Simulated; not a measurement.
**The vacancy V_C (site 2) in SiC (P6_3mc) at charge +1**

Wanted: the geometry of V_C (site 2) at charge +1 in SiC (P6_3mc), and the states that it brings. We take a cell of 108 host atoms with 1 C taken out.

Method: plane-wave PAW DFT, r2SCAN; relaxation and single points of a defect supercell at fixed charge in a uniform background.

### 1. The structure

The cell holds 107 atoms: 54 Si and 53 C. Cell: a = 9.236 Å, b = 9.236 Å, c = 15.108 Å, α = 90.0°, β = 90.0°, γ = 120.0°. It derives from SiC (space group P6_3mc). Nearest the centre at fractional (0.667, 0.667, 0.374): Si62 at 1.88 Å, Si98 at 1.88 Å, Si50 at 1.88 Å, Si101 at 1.89 Å, C70 at 3.08 Å, C105 at 3.08 Å, C58 at 3.08 Å, C8 at 3.08 Å. The cell carries charge +1.

The host's dielectric constants go in as inputs: (7.09, 7.09, 7.35) for the electrons alone, (10.43, 10.43, 10.95) with the ions, computed on the host (DFPT, PBEsol, on the r2SCAN cell), and a cell off the functional's own equilibrium shifts the ionic part.

The cell's shortest repeat is 9.2 Å.

The run is spin-polarised, with the moment locked to 1 μB.

### 2. Geometry, r2SCAN

Each atom starts 0.05 Å or so off its site in a random direction: a symmetric start keeps its symmetry, and would miss off-centre moves and Jahn–Teller distortions. Forces are taken at one point at (¼, ¼, ¼). The cell holds 1 electron fewer than the neutral one, with a uniform background that keeps it neutral on the whole. The electron count is odd, so at least one spin is unpaired; this run locks the moment at 1 μB.

qp1_M1.relax/input.yaml

```yaml
crystal:
  lattice:
    - [3.07866498, 0.0, 0.0]
    - [-1.53933249, 2.66620208, 0.0]
    - [0.0, 0.0, 15.1078644]
  atoms:
    - { symbol: Si, position: [0.33333333, 0.66666667, 0.8329854] }
    - { symbol: Si, position: [0.66666667, 0.33333333, 0.3329854] }
    - { symbol: Si, position: [0.66666667, 0.33333333, 0.66650102] }
    - { symbol: Si, position: [0.33333333, 0.66666667, 0.16650102] }
    - { symbol: Si, position: [0.0, 0.0, 0.49972248] }
    - { symbol: Si, position: [0.0, 0.0, 0.99972248] }
    - { symbol: C, position: [0.0, 0.0, 0.87436694] }
    - { symbol: C, position: [0.0, 0.0, 0.37436694] }
    - { symbol: C, position: [0.33333333, 0.66666667, 0.70799668] }
    - { symbol: C, position: [0.66666667, 0.33333333, 0.20799668] }
    - { symbol: C, position: [0.66666667, 0.33333333, 0.54152848] }
    - { symbol: C, position: [0.33333333, 0.66666667, 0.04152848] }
  supercell: [3, 3, 1]
  defects: [{ vacancy: 103 }]
total_charge: 1
basis:
  ecutwfc: 500
  xc_grid: 2
hamiltonian:
  xc: r2scan
  pseudopotentials: { kind: paw, paw: { folder: soft_1 } }
kpoints:
  mp_grid: { grid: [1, 1, 1], shift: [0.25, 0.25, 0.25] }
magnetization:
  spin_polarized: true
  initial_magnetization: 1
  spin_locking: { lock_magnetization: hard }
scf:
  occupations: { method: fixed }
  max_iter: 80
output:
  forces: true
  charged_corrections:
    epsilon: [7.09, 7.09, 7.35]
    static_epsilon: [10.43, 10.43, 10.95]
relax:
  f_tol: 0.02
  max_steps: 80
  random_displacement: { amplitude: 0.05, seed: 7416 }
checkpoint:
  write: "../qp1_M1.relax.run"
  compress: false
  write_wavefunctions: true
  write_every: 100000
```

Started as:

```
$ dft run input.yaml --threads 8 --pin off --max-ram 15073MiB --backend cpu --events-out ev --progress --plain --runs-dir out
```

Numbers of over 12 decimals in the logs are rounded to 6 here.

The log of the run:

```text
[... repeated set-up lines and file paths are left out, and long positions are rounded to six places ...]
Warning: This run holds its total moment fixed (magnetization.spin_locking.lock_magnetization: hard) and mixes its density by anderson or broyden (scf.mixing.algorithm, typed or taken by auto). [...]
Engine: dft, aarch64-unknown-linux-gnu
Pseudopotentials: kind: paw
Pseudopotential: Si, paw, valence charge 4, recommended cutoff 500 eV (meta_gga), soft_1/Si.paw
Pseudopotential: C, paw, valence charge 4, recommended cutoff 500 eV (meta_gga), soft_1/C.paw
Functional definition: r2SCAN
  parameter k0 = 0.174
  parameter k1 = 0.065
  parameter a1 = 4.9479
  exchange = r2scan_x(k0 = k0, k1 = k1, a1 = a1)
  correlation = r2scan_c
Crystal: 107 atoms, lattice volume = 1116.095 Å³
Basis set: ecut = 500 eV, 28399 PW (Γ), exchange–correlation on 144×144×240 points (8 copies of the dense FFT grid, shifted against one another)
Bands: 321, of which v1, the nominal top of the filled ones, is band 214 counted from 1 (213 counted from 0)
Symmetry: 1 space group operations
k-points: 1
Non-local potential: Si, projectors of the file, l = 0: 2, l = 1: 2, l = 2: 1
Non-local potential: C, projectors of the file, l = 0: 2, l = 1: 2, l = 2: 1
PAW form: soft (Blöchl's): semilocal exchange-correlation on the pseudo side does not see the compensation charge
PAW frozen core: Si, regenerated for the run's functional (the file was generated under x = pbe(κ = 0.804, μ = 0.219515), c = pbe(β = 0.066725))
PAW frozen core: C, regenerated for the run's functional (the file was generated under x = pbe(κ = 0.804, μ = 0.219515), c = pbe(β = 0.066725))
PAW one-centre angular grid: Si, 302 points (default); XC on 160 Gauss nodes
PAW one-centre angular grid: C, 302 points (default); XC on 219 of its mesh's 2255 points in the sphere
Initial density: superposition of atomic densities (chi_scale 0.1, normalization cell)
Starting moments: Σ|m| = 1 μB on 107 of 107 sites
Initial wavefunctions: pseudopotential atomic-orbital guess
Functional: x = r2scan, c = r2scan; τ floored in thin density (d = 2e-4 eV/Å³)
SCF iter   1: F=—  HF=-47961.680318 eV  |F-HF|=—  |Δ(HF+E_count)|=         —  Δρ=7.26e-2 (↑7.20e-2 ↓7.26e-2)  dr2=2.97e2  dr2_τ=7.44e0  dr2_m=3.00e-2  M=1.000 μB ∫|m|=1.003 μB  β_m=1.20  ethr=3.10e-3  ⟨swp⟩=5.0  Hψ=2203  notcnv=0  defer=208
preconditioner: auto → Resta (q_TF=auto, 2.325 Å⁻¹)  ε∞=3.8  [insulator: Δε(μ)=0.115 eV  Ē_g=13.675 eV  n_scr=244 (ndim 8)  ℏωp=23.0 eV  f_vac=0.000  ε∞_Penn≈3.8]
spin=Collinear: Resta preconditioning applied to the charge; magnetization (m = ρ↑ − ρ↓) channel mixes plain (no charge-response kernel on spin).
SCF iter   2: F=—  HF=-47903.165826 eV  |F-HF|=—  |Δ(HF+E_count)|=    5.85e1  Δρ=4.17e-2 (↑4.17e-2 ↓4.17e-2)  dr2=9.48e1  dr2_τ=4.00e-1  dr2_m=6.83e-3  M=1.000 μB ∫|m|=1.123 μB  β_m=1.20  ethr=3.10e-3  ⟨swp⟩=3.0  Hψ=1104  notcnv=0  defer=210  κ⁻¹=1.0e0(r=1)
SCF iter   3: F=—  HF=-47885.439228 eV  |F-HF|=—  |Δ(HF+E_count)|=    1.77e1  Δρ=1.57e-2 (↑1.57e-2 ↓1.57e-2)  dr2=7.73e0  dr2_τ=3.46e-2  dr2_m=2.08e-3  M=1.000 μB ∫|m|=1.264 μB  β_m=1.20  ethr=3.10e-3  ⟨swp⟩=3.0  Hψ=1101  notcnv=0  defer=210  κ⁻¹=5.9e-2(r=2)
SCF iter   4: F=—  HF=-47886.191029 eV  |F-HF|=—  |Δ(HF+E_count)|=   7.52e-1  Δρ=1.05e-2 (↑1.04e-2 ↓1.05e-2)  dr2=2.84e0  dr2_τ=1.47e-2  dr2_m=1.75e-4  M=1.000 μB ∫|m|=1.250 μB  β_m=1.20  ethr=1.81e-3  ⟨swp⟩=3.0  Hψ=872  notcnv=0  defer=211  κ⁻¹=3.5e-3(r=3)
SCF iter   5: F=—  HF=-47886.667153 eV  |F-HF|=—  |Δ(HF+E_count)|=   4.76e-1  Δρ=1.23e-3 (↑1.23e-3 ↓1.23e-3)  dr2=6.64e-2  dr2_τ=7.44e-4  dr2_m=4.72e-4  M=1.000 μB ∫|m|=1.228 μB  β_m=1.20  ethr=6.66e-4  ⟨swp⟩=3.5  Hψ=876  notcnv=0  defer=211  κ⁻¹=8.1e-5(r=4)
SCF iter   6: F=—  HF=-47886.671780 eV  |F-HF|=—  |Δ(HF+E_count)|=   4.63e-3  Δρ=6.83e-4 (↑6.83e-4 ↓6.74e-4)  dr2=1.89e-2  dr2_τ=1.15e-4  dr2_m=8.90e-5  M=1.000 μB ∫|m|=1.217 μB  β_m=1.20  ethr=1.56e-5  ⟨swp⟩=3.0  Hψ=879  notcnv=0  defer=211  κ⁻¹=5.6e-5(r=5)
SCF iter   7: F=—  HF=-47886.675510 eV  |F-HF|=—  |Δ(HF+E_count)|=   3.73e-3  Δρ=3.56e-4 (↑3.55e-4 ↓3.56e-4)  dr2=3.64e-3  dr2_τ=1.93e-5  dr2_m=1.99e-5  M=1.000 μB ∫|m|=1.214 μB  β_m=1.20  ethr=4.42e-6  ⟨swp⟩=3.0  Hψ=771  notcnv=0  defer=211  κ⁻¹=6.0e-6(r=6)
SCF iter   8: F=—  HF=-47886.676053 eV  |F-HF|=—  |Δ(HF+E_count)|=   5.43e-4  Δρ=1.70e-4 (↑1.70e-4 ↓1.70e-4)  dr2=9.18e-4  dr2_τ=3.98e-6  dr2_m=1.22e-5  M=1.000 μB ∫|m|=1.210 μB  β_m=1.20  ethr=8.53e-7  ⟨swp⟩=2.0  Hψ=867  notcnv=0  defer=211  κ⁻¹=2.8e-6(r=7)
SCF iter   9: F=—  HF=-47886.676437 eV  |F-HF|=—  |Δ(HF+E_count)|=   3.84e-4  Δρ=4.90e-5 (↑4.90e-5 ↓4.84e-5)  dr2=9.89e-5  dr2_τ=3.93e-7  dr2_m=4.50e-6  M=1.000 μB ∫|m|=1.210 μB  β_m=1.20  ethr=2.15e-7  ⟨swp⟩=2.0  Hψ=859  notcnv=0  defer=211  κ⁻¹=4.0e-7(r=8)
SCF iter  10: F=—  HF=-47886.676488 eV  |F-HF|=—  |Δ(HF+E_count)|=   5.02e-5  Δρ=3.15e-5 (↑3.15e-5 ↓2.56e-5)  dr2=4.12e-5  dr2_τ=1.09e-7  dr2_m=1.13e-6  M=1.000 μB ∫|m|=1.210 μB  β_m=1.20  ethr=2.32e-8  ⟨swp⟩=2.5  Hψ=870  notcnv=0  defer=211  κ⁻¹=2.0e-7(r=8)
SCF iter  11: F=—  HF=-47886.676496 eV  |F-HF|=—  |Δ(HF+E_count)|=   8.26e-6  Δρ=1.85e-5 (↑1.85e-5 ↓1.59e-5)  dr2=1.53e-5  dr2_τ=3.29e-8  dr2_m=1.62e-7  M=1.000 μB ∫|m|=1.210 μB  β_m=1.20  ethr=9.66e-9  ⟨swp⟩=3.0  Hψ=965  notcnv=0  defer=211  κ⁻¹=1.1e-6(r=8)
SCF iter  12: F=—  HF=-47886.676497 eV  |F-HF|=—  |Δ(HF+E_count)|=   1.37e-6  Δρ=7.79e-6 (↑6.84e-6 ↓7.79e-6)  dr2=2.08e-6  dr2_τ=7.60e-9  dr2_m=6.73e-8  M=1.000 μB ∫|m|=1.210 μB  β_m=1.20  ethr=2.34e-9  ⟨swp⟩=4.0  Hψ=1824  notcnv=0  κ⁻¹=4.8e-7(r=8)
SCF iter  13: F=-47886.676498 eV  HF=-47886.676498 eV  |F-HF|=5.89e-9  |Δ(HF+E_count)|=   1.06e-6  Δρ=3.64e-6 (↑3.64e-6 ↓3.64e-6)  dr2=4.61e-7  dr2_τ=2.42e-9  dr2_m=1.40e-8  M=1.000 μB ∫|m|=1.210 μB  ethr=4.86e-10  ⟨swp⟩=3.5  Hψ=1558  notcnv=0
SCF 1 converged in 13 iterations: F = -47886.676498 eV  dr2 = 4.61e-7
  greatest PAW one-centre occupation: 0.672 electrons in one spin orbital (limit 2), on the C atom at site 67 (counted from 0), in its partial waves of l = 0
relax step   1: F+E_penalty+E_count = -47886.67649823 eV  Δ(F+E_penalty+E_count) = +0.000e0 eV  max|allowed force component| = 2.116e0 eV/Å  Δτ_max = 0.0000 Å  (13 SCF iters, dr2 threshold 1.00e-5 eV, accepted)
[... the SCF cycles and remarks between the steps are left out from here to the last step ...]
relax step   2: F+E_penalty+E_count = -47889.31970456 eV  Δ(F+E_penalty+E_count) = -2.643e0 eV  max|allowed force component| = 1.169e0 eV/Å  Δτ_max = 0.0989 Å  (8 SCF iters, dr2 threshold 1.00e-4 eV, accepted)
[...]
SCF iter   3: F=—  HF=-47890.279246 eV  |F-HF|=—  |Δ(HF+E_count)|=   4.90e-5  Δρ=3.94e-5 (↑3.94e-5 ↓3.91e-5)  dr2=6.22e-5  dr2_τ=1.21e-7  dr2_m=4.59e-8  M=1.000 μB ∫|m|=1.197 μB  β_m=1.20  ethr=7.28e-8  ⟨swp⟩=2.0  Hψ=763  notcnv=0  defer=200  κ⁻¹=2.8e-1(r=2)
SCF iter   4: F=—  HF=-47890.278783 eV  |F-HF|=—  |Δ(HF+E_count)|=   4.64e-4  Δρ=1.79e-5 (↑1.43e-5 ↓1.79e-5)  dr2=1.00e-5  dr2_τ=2.53e-8  dr2_m=1.85e-7  M=1.000 μB ∫|m|=1.197 μB  β_m=1.20  ethr=1.46e-8  ⟨swp⟩=2.0  Hψ=762  notcnv=0  defer=200  κ⁻¹=1.3e-2(r=3)
SCF iter   5: F=—  HF=-47890.278787 eV  |F-HF|=—  |Δ(HF+E_count)|=   4.62e-6  Δρ=6.41e-6 (↑6.41e-6 ↓6.06e-6)  dr2=1.64e-6  dr2_τ=5.30e-9  dr2_m=2.58e-8  M=1.000 μB ∫|m|=1.197 μB  β_m=1.20  ethr=2.34e-9  ⟨swp⟩=3.0  Hψ=878  notcnv=0  defer=200  κ⁻¹=8.5e-4(r=4)
SCF iter   6: F=—  HF=-47890.278788 eV  |F-HF|=—  |Δ(HF+E_count)|=   3.96e-7  Δρ=2.91e-6 (↑2.81e-6 ↓2.91e-6)  dr2=2.79e-7  dr2_τ=1.06e-9  dr2_m=5.37e-9  M=1.000 μB ∫|m|=1.197 μB  β_m=1.20  ethr=3.85e-10  ⟨swp⟩=3.0  Hψ=815  notcnv=0  defer=200  κ⁻¹=3.6e-4(r=5)
SCF iter   7: F=—  HF=-47890.278788 eV  |F-HF|=—  |Δ(HF+E_count)|=   8.14e-8  Δρ=1.31e-6 (↑1.24e-6 ↓1.31e-6)  dr2=4.89e-8  dr2_τ=2.14e-10  dr2_m=2.32e-9  M=1.000 μB ∫|m|=1.197 μB  β_m=1.20  ethr=2.34e-11  ⟨swp⟩=4.0  Hψ=1825  notcnv=0  κ⁻¹=9.1e-5(r=6)
SCF iter   8: F=-47890.278788 eV  HF=-47890.278788 eV  |F-HF|=3.03e-9  |Δ(HF+E_count)|=   3.80e-8  Δρ=6.12e-7 (↑6.12e-7 ↓5.73e-7)  dr2=1.22e-8  dr2_τ=5.80e-11  dr2_m=3.16e-10  M=1.000 μB ∫|m|=1.197 μB  ethr=1.15e-11  ⟨swp⟩=4.0  Hψ=1821  notcnv=0
SCF 6 converged in 8 iterations: F = -47890.278788 eV  dr2 = 1.22e-8
relax step   6: F+E_penalty+E_count = -47890.27878792 eV  Δ(F+E_penalty+E_count) = -5.580e-4 eV  max|allowed force component| = 1.533e-2 eV/Å  Δτ_max = 0.0038 Å  (8 SCF iters, accepted)
NSCF: frozen V_eff on 1 k-points
the band table was solved once a step of the walk had ended and its energy, with any forces and stress, was formed, with the checks that follow a solve (3476 applications of the Hamiltonian). They found nothing against the state; [...]
iter 1 solved again at ethr=2.85e-12 eV; its pass at ethr=3.10e-3 eV (dr2=1.22e-8 eV) is discarded
SCF iter   1: F=—  HF=-47890.278788 eV  |F-HF|=—  |Δ(HF+E_count)|=         —  Δρ=6.12e-7 (↑6.12e-7 ↓5.73e-7)  dr2=1.22e-8  dr2_τ=5.80e-11  dr2_m=3.16e-10  M=1.000 μB ∫|m|=1.197 μB  β_m=1.20  ethr=2.85e-12  ⟨swp⟩=1.0  Hψ=1788  notcnv=0
SCF iter   2: F=-47890.278788 eV  HF=-47890.278788 eV  |F-HF|=2.00e-9  |Δ(HF+E_count)|=   3.51e-9  Δρ=4.47e-7 (↑4.47e-7 ↓4.17e-7)  dr2=6.88e-9  dr2_τ=2.49e-11  dr2_m=5.37e-11  M=1.000 μB ∫|m|=1.197 μB  ethr=2.85e-12  ⟨swp⟩=3.0  Hψ=1240  notcnv=0
SCF 7 converged in 2 iterations: F = -47890.278788 eV  dr2 = 6.88e-9
NSCF: frozen V_eff on 1 k-points
the band table was solved once a step of the walk had ended and its energy, with any forces and stress, was formed, with the checks that follow a solve (2076 applications of the Hamiltonian). They found nothing against the state; [...]
SCF converged after 2 iterations
Stability not checked: this state was not tested for a lower state beside it, because the mixer in use, unlike msr1, does not test its closes by its own steps (another_mixer; see scf.mixing.algorithm and scf.lower_state_search)
Magnetization: 1.0000 μB (214.0000 up, 213.0000 down)
Absolute magnetization: 1.2017 μB (∫|ρ↑−ρ↓|, with the PAW one-centre terms)
Spin contamination: 0.0133 ħ² per cell (⟨S²⟩ above its minimum at these occupations)
Per-site moments (μB) at R_I (Å): [(1.4027220648113441e-5, 0.775912), (0.012322, 0.771754), (-5.579404943945083e-5, 0.775526), [... 104 left out ...]
Free energy (F): -47890.278788 eV
Harris-Foulkes:  -47890.278788 eV  (|F-HF|=2.00e-9)
Internal energy: -47890.278788 eV  (E = F + TS)
E sigma→0 (E₀):  -47890.278788 eV
Fermi energy:    10.435429 (↑ 10.435429, ↓ 9.001799) eV
--- Per-component energies (eV) ---
  E_band       = 1324.125836
  E_kinetic    = 7093.735178
  E_local      = -5226.461393  (includes V_loc(G=0)·N_el)
  E_nonlocal   = 2353.122941
  E_hartree    = 1791.967167
  E_xc         = -5415.935868
  E_vxc        = -6276.745030  (∫ρ·V_xc dr)
  E_paw        = -33371.051375  (= ΣΔE_a)
  E_vpaw       = -495.155024  (= ΣTr[D̂ρ^β])
  E_aug_tail   = 0.000800  (compensation charges beyond the density's cutoff)
  E_vtau       = 291.694252  (kinetic-family band-sum trace: ∫τ·v_τ [+ j·A + Jᵃ·Aᵃ] dr)
  E_ewald      = -15110.215834
  E_core_change = -5.440403  (= ΣΔE_core)
  E_smearing   = -0.000000  (= −TS)
  E_closure    = -0.000000  (closes the sum)
  E_deformation_potential = 17.971700  (in the stress; not in F)
  Σ components = -47890.278788   (vs F -47890.278788, Δ=0.00e0)
--- Forces (eV/Å), atoms counted from 1 ---
  atom   1  Si    -0.00091644    -0.00145179    -0.00071535
  atom   2  Si     0.00184078     0.00020243    -0.00347937
  [... 5 atoms left out ...]
  atom   8  C     -0.00229406    -0.00469349    -0.00102598
  [... 41 atoms left out ...]
  atom  50  Si     0.00867495     0.00300937    -0.01040774
  [... 7 atoms left out ...]
  atom  58  C     -0.00250345    -0.00307805     0.00671036
  [... 3 atoms left out ...]
  atom  62  Si     0.01477042    -0.01534215    -0.00814094
  [... 5 atoms left out ...]
  atom  68  C     -0.00797749    -0.00012746     0.00260432
  [... 1 atom left out ...]
  atom  70  C     -0.01060697     0.00656640    -0.00793830
  [... 9 atoms left out ...]
  atom  80  C     -0.00063015     0.01102714     0.00241074
  [... 17 atoms left out ...]
  atom  98  Si    -0.00531611    -0.00941504     0.00510963
  [... 2 atoms left out ...]
  atom 101  Si     0.00145995     0.00256068    -0.00588351
  [... 3 atoms left out ...]
  atom 105  C     -0.00268796    -0.00181333     0.00471585
  [... 2 atoms left out ...]
  max |Σ_I F_I| component: 4.96e-2 eV/Å
--- Charged-cell corrections in eV (Makov–Payne, q = +1.000 e, ε = [10.430, 10.430, 10.950]) ---
  F (periodic)     = -47890.278788  (uncorrected; the corrections below are reported, never added to it)
  E_corr1          = +0.166523  (monopole, q²α_M/2ε̄L, of the cell on which ε is isotropic)
  F Makov-Payne    = -47890.112265  (F + E_corr1; no measured alignment; for a localised charge, not one spread in a band: unchecked)
  no potential alignment in this run, which stands beside a crystal: run the host's input off dft write-host-input, and read the two finished runs by dft place-levels (neither reads a slab, a wire or a sheet, whose cell leaves a vacuum)
--- Band table (eV) ---
  k-point 0 ↑: bands = ["-6.4904", "-6.2002", "-6.0230", "-5.9796", [... 313 left out ...] "17.9908", "18.0052", "18.0284", "18.0623"]
  k-point 0 ↓: bands = ["-6.4783", "-6.1938", "-6.0171", "-5.9616", [... 313 left out ...] "18.0049", "18.0246", "18.0536", "18.0792"]
--- Relaxed structure (6 steps of the walk, 5 accepted, 0 SCFs on fresh bases) ---
  F+E_penalty+E_count = -47890.27878792 eV   max|allowed force component| = 1.533e-2 eV/Å
  atoms:
    - { symbol: Si, position: [0.112464, 0.222508, 0.832879] }
    - { symbol: Si, position: [0.221536, 0.111103, 0.332549] }
    [... 5 atoms left out ...]
    - { symbol: C, position: [0.001459, 0.003643, 0.375411] }
    [... 41 atoms left out ...]
    - { symbol: Si, position: [0.543329, 0.438476, 0.329056] }
    [... 7 atoms left out ...]
    - { symbol: C, position: [0.552933, 0.443134, 0.206076] }
    [... 3 atoms left out ...]
    - { symbol: Si, position: [0.547862, 0.773871, 0.330610] }
    [... 5 atoms left out ...]
    - { symbol: C, position: [0.330740, 0.664556, 0.374812] }
    [... 1 atom left out ...]
    - { symbol: C, position: [0.554530, 0.775672, 0.207570] }
    [... 9 atoms left out ...]
    - { symbol: C, position: [0.666207, -0.003405, 0.374029] }
    [... 17 atoms left out ...]
    - { symbol: Si, position: [0.894037, 0.783737, 0.337005] }
    [... 2 atoms left out ...]
    - { symbol: Si, position: [0.677533, 0.675252, 0.501475] }
    [... 3 atoms left out ...]
    - { symbol: C, position: [0.883525, 0.775557, 0.211424] }
    [... 2 atoms left out ...]
```

It took 8 min on 8 threads of Arm Neoverse N1, shared host; peak memory 5.3 GiB.

Step by step:

```tsv
step	energy less that of the first step (eV)	largest force component (eV/Å)
1	0.0000	2.1162
2	-2.6432	1.1693
3	-3.5903	0.2119
4	-3.4019	1.0419
5	-3.6017	0.0390
6	-3.6023	0.0153
```

Relaxation step 4 was tried and not accepted.

The atoms that moved most (Å, from the sites as typed, ahead of the random displacement, the mean shift of all atoms taken out):

```tsv
atom	dx	dy	dz	length
Si50	-0.088	-0.053	-0.056	0.117
Si101	0.058	0.064	0.029	0.091
Si98	0.017	0.043	0.064	0.078
Si62	-0.056	-0.036	-0.033	0.074
C105	-0.042	-0.023	0.055	0.073
C59	0.008	0.037	-0.050	0.063
C106	0.041	0.035	0.018	0.057
C92	-0.036	0.031	-0.008	0.049
```

The largest force component ends at 0.0153 eV/Å, within the tolerance of 0.02 eV/Å. The energy fell by 3.60 eV, counted from the randomly displaced start.

Neighbours of the ideal centre at the end:

```tsv
atom	distance (Å)
Si98	1.904
Si101	1.923
Si62	1.926
Si50	1.951
C105	3.011
C59	3.021
C92	3.030
C80	3.049
C71	3.056
C32	3.068
C70	3.079
C68	3.093
C8	3.102
C58	3.108
```

[end of part 1 of 2]

[Logs are printed without paths, hosts, clocks, repeated set-up lines and the standing remarks that a program may print on its own settings, such as how far it seeks lower states.]

[Hosts, paths, dates, database ids (printed as entryN), source tags and the programs' standing remarks are cut or masked in the printed files.]

[A defect's name tells the site on which it was built; relaxed atoms can leave that site.]

[For some hosts the program warned that the k-mesh of the response run may be too coarse for force constants and the static dielectric constant; such warnings are not shown here.]
